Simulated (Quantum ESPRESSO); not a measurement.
# Core-hole calculation of the Ti K edge in TiZnO3 (R-3), part 2 of 3

What does one-electron theory with a core hole give for the Ti K edge of TiZnO3 (R-3)?

Quantum ESPRESSO 7.5; X-ray absorption near-edge structure, plane-wave PAW LDA, one-electron final states by a Lanczos continued fraction.

So far. Step 2 (Ground state of the crystal): The mesh shows a gap of 2.94 eV, so the hole is first treated in a charged cell, without the excited electron. Step 3 (Spectrum without a core hole, Ti atom 3): Main maxima below 30 eV (height): 3.1 eV (0.45), 13.1 eV (1.89), 18.4 eV (3.49), 22.2 eV (1.82), 23.5 eV (1.61), 27.0 eV (1.40) and 28.4 eV (1.56). A K edge sees empty p states. The weak features of the first eV are p character mixed into the empty d bands; the main 4p edge lies above them.

## Step 6: The atom with a core hole

Level of this step: all-electron atom with a core hole and its PAW potential, LDA, scalar-relativistic (Quantum ESPRESSO).

The final state has one core electron fewer, so a PAW data set is made for an atom with that hole.

The input, Ti.lda-nx-kjpaw-1sch.ld1.in:

```
&input
   title='Ti', zed=22., rel=1, iswitch=3, dft='PZ',
   config='1s1 2s2 2p6 3s2 3p6 4s2 4p0 3d3'
/
&inputp
   file_pseudopw='Ti.lda-nx-kjpaw-1sch.UPF', author='',
   lpaw=.true.,
   pseudotype=3,
   lloc=-1,
   rcloc=2.55,
   which_augfun='PSQ',
   rmatch_augfun_nc=.true.,
   nlcc=.true.,
   new_core_ps=.true.,
   rcore=1.3,
   tm=.true.,
   zval=5,
   lgipaw_reconstruction=.true., use_paw_as_gipaw=.true.
/
6
4S  1  0  2.00  0.00  2.00  2.75  0.0
4S  1  0  0.00  3.00  2.00  2.75  0.0
4P  2  1  0.00  0.00  2.00  2.75  0.0
4P  2  1  0.00  3.00  2.00  2.75  0.0
3D  3  2  3.00  0.00  1.20  2.30  0.0
3D  3  2  0.00  0.30  1.20  2.30  0.0
```

Command:

```sh
$ ld1.x < Ti.lda-nx-kjpaw-1sch.ld1.in > Ti.lda-nx-kjpaw-1sch.ld1.out
```

The program printed:

```text
     [... banner and references ...]
PAW data will be used for GIPAW calculation
     --------------------------- All-electron run ----------------------------

     Ti
     scalar relativistic calculation

     atomic number is 22.00
     dft =PZ   lsd =0 sic =0 latt =0  beta=0.20 tr2=1.0E-14
     Exchange-correlation= PZ
                           (   1   1   0   0   0   0   0)
     mesh =1177 r(mesh) = 100.37945 a.u. xmin = -7.00 dx = 0.01250
     1 Ry =  13.60569312 eV, c = 137.03599908

     n l     nl                  e(Ry)          e(Ha)          e(eV)
     1 0     1S 1( 1.00)      -374.7178      -187.3589     -5098.2948
     2 0     2S 1( 2.00)       -42.9237       -21.4619      -584.0067
     2 1     2P 1( 6.00)       -36.8948       -18.4474      -501.9799
[...]
final scf error:  6.8E-15 reached in  33 iterations

     Etot =   -1338.010109 Ry,    -669.005054 Ha,  -18204.554937 eV

     Ekin =    1346.381453 Ry,     673.190727 Ha,   18318.452881 eV
     Encl =   -3262.443540 Ry,   -1631.221770 Ha,  -44387.805635 eV
     Eh   =     646.983832 Ry,     323.491916 Ha,    8802.663471 eV
     Exc  =     -68.931854 Ry,     -34.465927 Ha,    -937.865654 eV

     normalization and overlap integrals

     s(1S/1S) =  1.000000  <r> =   0.0688  <r2> =    0.0063  r(max) =   0.0455
     s(1S/2S) = -0.002286
     s(1S/3S) = -0.000832
     s(1S/4S) = -0.000225
     s(2S/2S) =  1.000000  <r> =   0.3148  <r2> =    0.1171  r(max) =   0.2616
[...]
s(2P/2P) =  1.000000  <r> =   0.2756  <r2> =    0.0935  r(max) =   0.2089
     s(2P/3P) = -0.000380
     s(2P/4P) = -0.000075
     s(3S/3S) =  1.000000  <r> =   0.9657  <r2> =    1.0774  r(max) =   0.8365
[...]
Ekin =    1346.381453 Ry,     673.190727 Ha,   18318.452881 eV
     Encl =   -3262.443540 Ry,   -1631.221770 Ha,  -44387.805635 eV
     Eh   =     646.983832 Ry,     323.491916 Ha,    8802.663471 eV
     Exc  =     -68.931854 Ry,     -34.465927 Ha,    -937.865654 eV

     normalization and overlap integrals

[...]
s(2S/4S) = -0.000126
     s(2P/2P) =  1.000000  <r> =   0.2756  <r2> =    0.0935  r(max) =   0.2089
     s(2P/3P) = -0.000380
     s(2P/4P) = -0.000075
     s(3S/3S) =  1.000000  <r> =   0.9657  <r2> =    1.0774  r(max) =   0.8365
     s(3S/4S) = -0.000071
     s(3P/3P) =  1.000000  <r> =   1.0196  <r2> =    1.2276  r(max) =   0.8470
     s(3P/4P) = -0.000044
     s(4S/4S) =  1.000000  <r> =   3.3753  <r2> =   13.1721  r(max) =   2.7772
     s(4P/4P) =  1.000000  <r> =   4.6040  <r2> =   25.0284  r(max) =   3.6563
     s(3D/3D) =  1.000000  <r> =   1.4254  <r2> =    2.7477  r(max) =   0.8794

     ------------------------ End of All-electron run ------------------------

     ---------------------- Testing the pseudopotential ----------------------

     Ti
     scalar relativistic calculation

     atomic number is 22.00   valence charge is  5.00
     dft = SLA  PZ   NOGX NOGC   lsd =0 sic =0 latt =0  beta=0.20 tr2=1.0E-14
     mesh =1177 r(mesh) = 100.37945 xmin = -7.00 dx = 0.01250

     n l     nl             e AE (Ry)        e PS (Ry)    De AE-PS (Ry)
[...]
2 1     4P   1( 0.00)       -0.11621       -0.11621       -0.00000
     3 2     3D   1( 3.00)       -0.41875       -0.41875        0.00000

     eps = 3.2E-18  iter =  4

     Etot =   -1338.010109 Ry,    -669.005054 Ha,  -18204.554937 eV
     Etotps =   -75.760071 Ry,     -37.880035 Ha,   -1030.768272 eV

     Ekin =      31.303198 Ry,      15.651599 Ha,     425.901701 eV
     Encl =     -49.203353 Ry,     -24.601676 Ha,    -669.445716 eV
     Ehrt =      11.071937 Ry,       5.535969 Ha,     150.641378 eV
     Ecxc =     -68.931853 Ry,     -34.465926 Ha,    -937.865634 eV
     (Ecc =     -16.136390 Ry,      -8.068195 Ha,    -219.546775 eV)

     ---------------------- End of pseudopotential test ----------------------
```

Run time: 0.82 s. Hardware: 1 MPI rank of AMD EPYC 9R45, shared host; peak memory 0.13 GiB.

Removing the core electron and adding it to the valence shell costs the free atom 4972.0 eV.

## Step 7: Cell with FCH, Ti atom 3

The holes are 5.1 Å apart. The excited electron is left out and a uniform background balances the charge.

The input, scf.in:

```
&control
   calculation='scf', prefix='x', pseudo_dir='../pp', outdir='tmp', tprnfor=.true.
/
&system
   ibrav=0, nat=10, ntyp=4, nbnd=38
   ecutwfc=47, ecutrho=360
   occupations='fixed'
   tot_charge=1
/
&electrons
   conv_thr=1.0e-07, electron_maxstep=120
   mixing_beta=0.5
/
ATOMIC_SPECIES
Zn 1.0 Zn.lda-dn-kjpaw.UPF
Ti0 1.0 Ti.lda-nx-kjpaw-1sch.UPF
Ti 1.0 Ti.lda-nx-kjpaw.UPF
O 1.0 O.lda-n-kjpaw.UPF
CELL_PARAMETERS angstrom
  -5.12920026 0.00000000 0.00000000
  2.56460013 -4.44201773 0.00000000
  2.56460013 1.48067258 4.69462364
ATOMIC_POSITIONS crystal
Zn   0.72135200 0.36067600 0.08202800
Zn   0.27864800 0.63932400 0.91797200
Ti0  0.29120400 0.14560200 0.43680600
Ti   0.70879600 0.85439800 0.56319400
O    0.48727200 0.05050000 0.26373200
O    0.82696000 0.77646000 0.26373200
O    0.21323200 0.43677200 0.26373200
O    0.17304000 0.22354000 0.73626800
O    0.51272800 0.94950000 0.73626800
O    0.78676800 0.56322800 0.73626800
K_POINTS automatic
5 5 5 0 0 0
```

Command:

```sh
$ OMP_NUM_THREADS=1 mpirun --oversubscribe --bind-to none -np 4 pw.x -nk 4 -in scf.in > scf.out
```

The program printed:

```text
     [... banner and references ...]
[banner, memory and clock lines left out]
using ibrav=0 with symmetry is DISCOURAGED, use correct ibrav instead

     G-vector sticks info

     bravais-lattice index     =            0
     lattice parameter (alat)  =       9.6928  a.u.
     unit-cell volume          =     721.8174 (a.u.)^3
     number of atoms/cell      =           10
     number of atomic types    =            4
     number of electrons       =        68.00
     number of Kohn-Sham states=           38
     kinetic-energy cutoff     =      47.0000  Ry
     charge density cutoff     =     360.0000  Ry
     scf convergence threshold =      1.0E-07
     mixing beta               =       0.5000
     number of iterations used =            8  plain     mixing
     Exchange-correlation= SLA  PZ   NOGX NOGC
                           (   1   1   0   0   0   0   0)

     celldm(1)=   9.692784  celldm(2)=   0.000000  celldm(3)=   0.000000
     celldm(4)=   0.000000  celldm(5)=   0.000000  celldm(6)=   0.000000

     crystal axes: (cart. coord. in units of alat)
               a(1) = (  -1.000000   0.000000   0.000000 )
               a(2) = (   0.500000  -0.866025   0.000000 )
               a(3) = (   0.500000   0.288675   0.915274 )

     reciprocal axes: (cart. coord. in units 2 pi/alat)
               b(1) = ( -1.000000 -0.577350  0.728379 )
               b(2) = (  0.000000 -1.154701  0.364190 )
               b(3) = (  0.000000  0.000000  1.092569 )

     PseudoPot. #1 for Zn:     Pseudo is Projector augmented-wave + core cor, Zval = 12.0

     PseudoPot. #2 for Ti:     Pseudo is Projector augmented-wave + core cor, Zval =  5.0

[...]
Davidson diagonalization with overlap
     ethr =  2.22E-10,  avg # of iterations =  1.2

     total energy              =    -882.74124590 Ry
     estimated scf accuracy    <       0.00000024 Ry

     iteration # 20     ecut=    47.00 Ry     beta= 0.50
     Davidson diagonalization with overlap
     ethr =  2.22E-10,  avg # of iterations =  5.0

     End of self-consistent calculation

          k = 0.0000 0.0000 0.0000 (  3943 PWs)   bands (ev):

   -11.4459 -10.2161 -10.2161  -9.9640  -9.7816  -9.7816   0.4882   1.0940
     1.0940   1.1858   1.1858   1.5227   1.6886   1.6886   1.7273   1.7273
     1.8976   2.4701   2.5847   2.5847   3.1019   3.1019   3.1807   3.3865
     3.3865   3.7223   4.1492   4.4299   4.4299   5.3903   5.4023   5.4023
     5.8138   5.8138   7.5938   7.8745   7.8745   9.5724

     [... bands of 22 further k-points ...]

     highest occupied, lowest unoccupied level (ev):     5.9189    7.4826

!    total energy              =    -882.74124595 Ry
     total all-electron energy =    -11115.199699 Ry
     estimated scf accuracy    <       0.00000004 Ry

     The total energy is the sum of the following terms:
     one-electron contribution =    -183.15301446 Ry
     hartree contribution      =     156.78486670 Ry
     xc contribution           =    -177.94417771 Ry
     ewald contribution        =    -336.68243656 Ry
     one-center paw contrib.   =    -341.74648391 Ry

     convergence has been achieved in  20 iterations

     Forces acting on atoms (cartesian axes, Ry/au):

     atom    1 type  1   force =    -0.00000000   -0.00000000   -0.01072691
     atom    2 type  1   force =    -0.00000000   -0.00000000   -0.01741077
     atom    3 type  2   force =     0.00000000   -0.00000000   -0.02769480
[...]
atom    9 type  4   force =     0.02275581   -0.01713506   -0.01121672
     atom   10 type  4   force =     0.00346149    0.02827464   -0.01121672

     Total force =     0.128839     Total SCF correction =     0.000459

     XML data file, charge density, pseudopotentials, collected wavefunctions
```

The job ended after 30 s (4 MPI ranks; peak memory 0.2 GiB; 2 min of CPU time).

Energy with the hole: -151229.996 eV, cores included.

## Step 8: Spectrum with FCH, Ti atom 3

The Lanczos recursion gives the spectrum without computing empty bands; each polarisation needs a run of its own on the full k mesh. xe0 is set between filled and empty states, and states below it are cut. The file of filecore holds the core orbital, taken from the hole-free data set.

The input, xspectra.in:

```
&input_xspectra
   calculation='xanes_dipole', edge='K'
   prefix='x', outdir='tmp', xiabs=2, xe0=6.7008
   xonly_plot=.false., x_save_file='xanes.sav'
   xniter=3000, xcheck_conv=20, xerror=0.005
   xcoordcrys=.false., xepsilon(1)=1, xepsilon(2)=0, xepsilon(3)=0
/
&plot
   xnepoint=413, xemin=-10, xemax=45, terminator=.true., cut_occ_states=.true.
   xgamma=0.4
/
&pseudos
   filecore='../Ti.wfc'
/
&cut_occ
   cut_desmooth=0.1, cut_stepl=0.05, cut_stepu=0.05, cut_ierror=1e-5
/
5 5 5 0 0 0
```

xspectra_1.in, as its differences from xspectra.in of step 8:

```diff
@@ -5,3 +5,3 @@
    xniter=3000, xcheck_conv=20, xerror=0.005
-   xcoordcrys=.false., xepsilon(1)=1, xepsilon(2)=0, xepsilon(3)=0
+   xcoordcrys=.false., xepsilon(1)=0, xepsilon(2)=0, xepsilon(3)=1
 /
```

Command:

```sh
$ OMP_NUM_THREADS=1 mpirun --oversubscribe --bind-to none -np 4 xspectra.x -nk 4 -in xspectra.in > xspectra.out
```

The program printed:

```text
     [... banner and references ...]
Reading input_file

     calculation: xanes_dipole

     xepsilon  [cartesian coordinates]:   1.000000   0.000000   0.000000

     xonly_plot: FALSE
        => complete calculation: Lanczos + spectrum plot

     filecore (core-wavefunction file): ../Ti.wfc

     main plot parameters:
        cut_occ_states: TRUE
        gamma_mode:  constant
        -> using xgamma [eV]:  0.40
        xemin [eV]: -10.00
        xemax [eV]:  45.00
        xnepoint:  413
        xe0 [eV]:   6.700800 (energy zero read in input file)

     WARNING: variable ef_r is obsolete

                      Reading SCF save directory: x.save

     tmp/x.save/

     Exchange-correlation= PZ
                           (   1   1   0   0   0   0   0)

     G-vector sticks info

                           Getting the Fermi energy

     From SCF save directory:
        ehomo [eV]:    5.9189 (highest occupied level)
        elumo [eV]:    7.4826 (lowest occupied level)
        ef    [eV]:    5.9189

     -> ef (in eV) will be written in x_save_file

                           Energy zero of the spectrum

     -> ef will NOT be used as energy zero of the spectrum
       (because xe0 read in input file)

     G-vector sticks info

     bravais-lattice index     =            0
     lattice parameter (alat)  =       9.6928  a.u.
     unit-cell volume          =     721.8174 (a.u.)^3
     number of atoms/cell      =           10
     number of atomic types    =            4
     number of electrons       =        68.00
     number of Kohn-Sham states=           38
     kinetic-energy cutoff     =      47.0000  Ry
     charge density cutoff     =     360.0000  Ry
     Exchange-correlation= PZ
                           (   1   1   0   0   0   0   0)

     celldm(1)=   9.692784  celldm(2)=   0.000000  celldm(3)=   0.000000
     celldm(4)=   0.000000  celldm(5)=   0.000000  celldm(6)=   0.000000

     crystal axes: (cart. coord. in units of alat)
               a(1) = (  -1.000000   0.000000   0.000000 )
               a(2) = (   0.500000  -0.866025   0.000000 )
               a(3) = (   0.500000   0.288675   0.915274 )

     reciprocal axes: (cart. coord. in units 2 pi/alat)
               b(1) = ( -1.000000 -0.577350  0.728379 )
               b(2) = (  0.000000 -1.154701  0.364190 )
               b(3) = (  0.000000  0.000000  1.092569 )

     PseudoPot. #1 for Zn:     Pseudo is Projector augmented-wave + core cor, Zval = 12.0

     PseudoPot. #2 for Ti:     Pseudo is Projector augmented-wave + core cor, Zval =  5.0

     PseudoPot. #3 for Ti:     Pseudo is Projector augmented-wave + core cor, Zval =  4.0

     ../pp/O.lda-n-kjpaw.UPF
     Pseudo is Projector augmented-wave + core cor, Zval =  6.0
     Shape of augmentation charge: PSQ
     Using radial grid of 1095 points,  4 beta functions with:
                l(1) =   0
                l(2) =   0
                l(3) =   1
                l(4) =   1
     Q(r) pseudized with 0 coefficients

     atomic species   valence    mass     pseudopotential
     Zn               12.00     1.00000     Zn( 1.00)
     Ti0               5.00     1.00000     Ti( 1.00)
     Ti                4.00     1.00000     Ti( 1.00)
     O                 6.00     1.00000     O ( 1.00)

      3 Sym. Ops. (no inversion) found

   Cartesian axes

     site n.     atom                  positions (alat units)
         1        Zn     tau(   1) = (  -0.5000000  -0.2886751   0.0750781  )
         2        Zn     tau(   2) = (   0.5000000  -0.2886751   0.8401959  )
         3        Ti0    tau(   3) = (   0.0000000   0.0000000   0.3997972  )
         4        Ti     tau(   4) = (   0.0000000  -0.5773503   0.5154768  )
         5        O      tau(   5) = (  -0.3301560   0.0323986   0.2413870  )
         6        O      tau(   6) = (  -0.3068640  -0.5963012   0.2413870  )
         7        O      tau(   7) = (   0.1370200  -0.3021228   0.2413870  )
         8        O      tau(   8) = (   0.3068640   0.0189509   0.6738870  )
         9        O      tau(   9) = (   0.3301560  -0.6097489   0.6738870  )
        10        O      tau(  10) = (  -0.1370200  -0.2752275   0.6738870  )

     number of k points=   125

     Number of k-points >= 100: set verbosity='high' to print them.

     Dense  grid:    83291 G-vectors     FFT dimensions: (  60,  60,  64)

     Smooth grid:    31371 G-vectors     FFT dimensions: (  45,  45,  45)

     The potential is recalculated from file :
     tmp/x.save/charge-density

     Starting wfcs are   60 atomic wfcs
     Checking if some PAW data can be deallocated...

               Reading core wavefunction file for the absorbing atom

     ../Ti.wfc successfully read

                              Attributing the PAW radii
                     for the absorbing atom [units: Bohr radius]

        PAW proj 1: r_paw(l= 0)= 4.12  (1.5*r_cut)
        PAW proj 2: r_paw(l= 0)= 4.12  (1.5*r_cut)
        PAW proj 3: r_paw(l= 1)= 4.12  (1.5*r_cut)
        PAW proj 4: r_paw(l= 1)= 4.12  (1.5*r_cut)
        PAW proj 5: r_paw(l= 2)= 3.45  (1.5*r_cut)
        PAW proj 6: r_paw(l= 2)= 3.45  (1.5*r_cut)

        NB: The calculation will not necessary use all these r_paw values.
            - For a edge in the electric-dipole approximation,
              only the r_paw(l=1) values are used.
            - For a K edge in the electric-quadrupole approximation,
              only the r_paw(l=2) values are used.

            - For a L2 or L3 edge in the electric-quadrupole approximation,

              all projectors (s, p and d) are used.

                          Starting XANES calculation
                     in the electric dipole approximation

     Method of calculation based on the Lanczos recursion algorithm
        - STEP 1: Construction of a kpoint-dependent Lanczos basis,
          in which the Hamiltonian is tridiagonal (each 'iter'
          corresponds to the calculation of one more Lanczos vector)
        - STEP 2: Calculation of the cross-section as a continued fraction
          averaged over the k-points.

     ... Begin STEP 1 ...

        Radial transition matrix element(s) used in the calculation of the
        initial vector of the Lanczos basis (|tilde{phi}_abs> normalized)
        | For PAW proj. (l=1) #1: radial matrix element =   0.005710984
        | For PAW proj. (l=1) #2: radial matrix element =   0.009600194

NB: the    32 k-point are not all listed below because npool=  4
        |-------------------------------------------------------------
        ! k-point #     1:  ( 0.0000,  0.0000,  0.0000),  0.0160,   1
        |-------------------------------------------------------------
 okvan= T
        |   Norm of the initial Lanczos vector: 0.69705150E-02
        |   Estimated error at iter     20:   1.00284096
        |   Estimated error at iter     40:   0.68321383
        |   Estimated error at iter     60:   0.09414559
        |   Estimated error at iter     80:   0.24899741
        |   Estimated error at iter    100:   0.29979622
[...]
!   => CONVERGED at iter    300 with error=  0.00418012
        |-------------------------------------------------------------
        ! k-point #     2:  ( 0.0000,  0.0000,  0.2185),  0.0160,   1
        |-------------------------------------------------------------
 okvan= T
        |   Norm of the initial Lanczos vector: 0.69705115E-02
[...]
!   => CONVERGED at iter    380 with error=  0.00454164
        |-------------------------------------------------------------
     [... 29 further k-points ...]
        ! k-point #    32:  (-0.2000, -0.3464,  0.4370),  0.0160,   1
        |-------------------------------------------------------------
 okvan= T
        |   Norm of the initial Lanczos vector: 0.69705114E-02
[...]
|   Estimated error at iter    560:   0.00591571
        |   Estimated error at iter    580:   0.00773540
        |   Estimated error at iter    600:   0.00511753
        !   => CONVERGED at iter    620 with error=  0.00274509

     Results of STEP 1 successfully written in x_save_file
     x_save_file name:
     ->  xanes.sav
     x_save_file version:  2

     ... End STEP 1 ...

     ... Begin STEP 2 ...

     The spectrum is calculated using the following parameters:
        xe0 [eV]:    6.7008
        the occupied states are elimintate from the spectrum
        xemin [eV]: -10.00
        xemax [eV]:  45.00
        xnepoint:  413
        constant broadening parameter [eV]:    0.400
        Core level energy [eV]:  -4966.
         (from electron binding energy of neutral atoms in X-ray data booklet)

     Cross-section successfully written in xanes.dat

     ... End STEP 2 ...

                                END JOB XSpectra
```

It took 55 s on 4 MPI ranks; peak memory 0.15 GiB; 3.6 min of CPU time.

The Ti K spectrum, Ti atom 3, full core hole (charged cell) (energy from the lowest empty level; intensity scaled to a mean of 1 over the first 20 eV; the points at xe0, where the cut of filled states can leave a spike, are interpolated; polarised curves are means over the symmetry-equivalent atoms):

```csv
E (eV),isotropic,ε ⊥ c,ε ∥ c
-2.0,0.02,0.02,0.02
-1.0,0.04,0.04,0.04
0.0,0.10,0.09,0.13
1.0,0.09,0.11,0.07
2.0,0.32,0.45,0.07
3.0,0.21,0.29,0.06
4.0,0.15,0.16,0.15
5.0,0.15,0.16,0.12
6.0,0.25,0.30,0.15
7.0,0.14,0.14,0.13
8.0,0.29,0.28,0.30
9.0,0.40,0.34,0.53
10.0,0.51,0.38,0.78
11.0,0.55,0.42,0.82
12.0,0.70,0.59,0.92
13.0,1.55,1.45,1.75
14.0,2.00,1.83,2.34
15.0,2.11,1.72,2.88
16.0,1.81,1.29,2.85
17.0,1.64,1.22,2.48
18.0,2.15,1.82,2.80
19.0,2.82,3.14,2.18
20.0,3.96,4.93,2.03
21.0,2.35,2.65,1.74
22.0,1.83,1.98,1.55
23.0,1.88,1.95,1.73
24.0,1.61,1.65,1.54
25.0,1.58,1.35,2.04
26.0,1.29,1.27,1.33
27.0,1.12,1.06,1.24
28.0,1.28,1.05,1.75
29.0,1.58,1.44,1.86
30.0,1.45,1.48,1.40
31.0,1.74,1.88,1.44
32.0,1.72,2.02,1.12
```

Main maxima below 30 eV (height): 2.2 eV (0.35), 5.9 eV (0.26), 14.6 eV (2.28), 19.8 eV (4.08), 23.4 eV (1.91) and 28.9 eV (1.60). A K edge sees empty p states. The first eV above the zero hold little dipole weight, as the lowest empty bands are of d character; the main edge, of 4p character, rises through 0.6 near 11 eV above the zero.

The hole costs E(hole) − E(ground) = 4964.92 eV, and the lowest empty level of the hole cell lies at 7.48 eV, which puts the zero at 4972.40 eV. One term is added: -22.68 eV, since the hole is spin-paired here and a spin-polarised one costs that much less in the free atom (computed apart). The photon energy is then 4949.72 eV. The tabulated edge of the element is 4966 eV. The functional and the charged cell's background leave an error in such absolute values: in the free atom LDA prices this hole 13.2 eV below PBE (computed apart), and PBE is itself good to a few eV.

(Continued in part 3 of 3.)

[Banner, clock and machine lines of the logs are left out without a mark of their own.]

[Logs are printed without paths, hosts, clocks, repeated set-up lines and the standing remarks that a program may print on its own settings, such as how far it seeks lower states.]

[Hosts, paths, dates, database ids (printed as entryN), source tags and the programs' standing remarks are cut or masked in the printed files.]

[Lists of maxima count a maximum above −3 eV only where it reaches 4 % of the highest in the window and stands out from its surroundings by 2 % of it (1.5 % where it reaches 55 %); shoulders and weaker maxima are passed over, and of the rest the first, up to two pre-edge ones and the few strongest are named.]
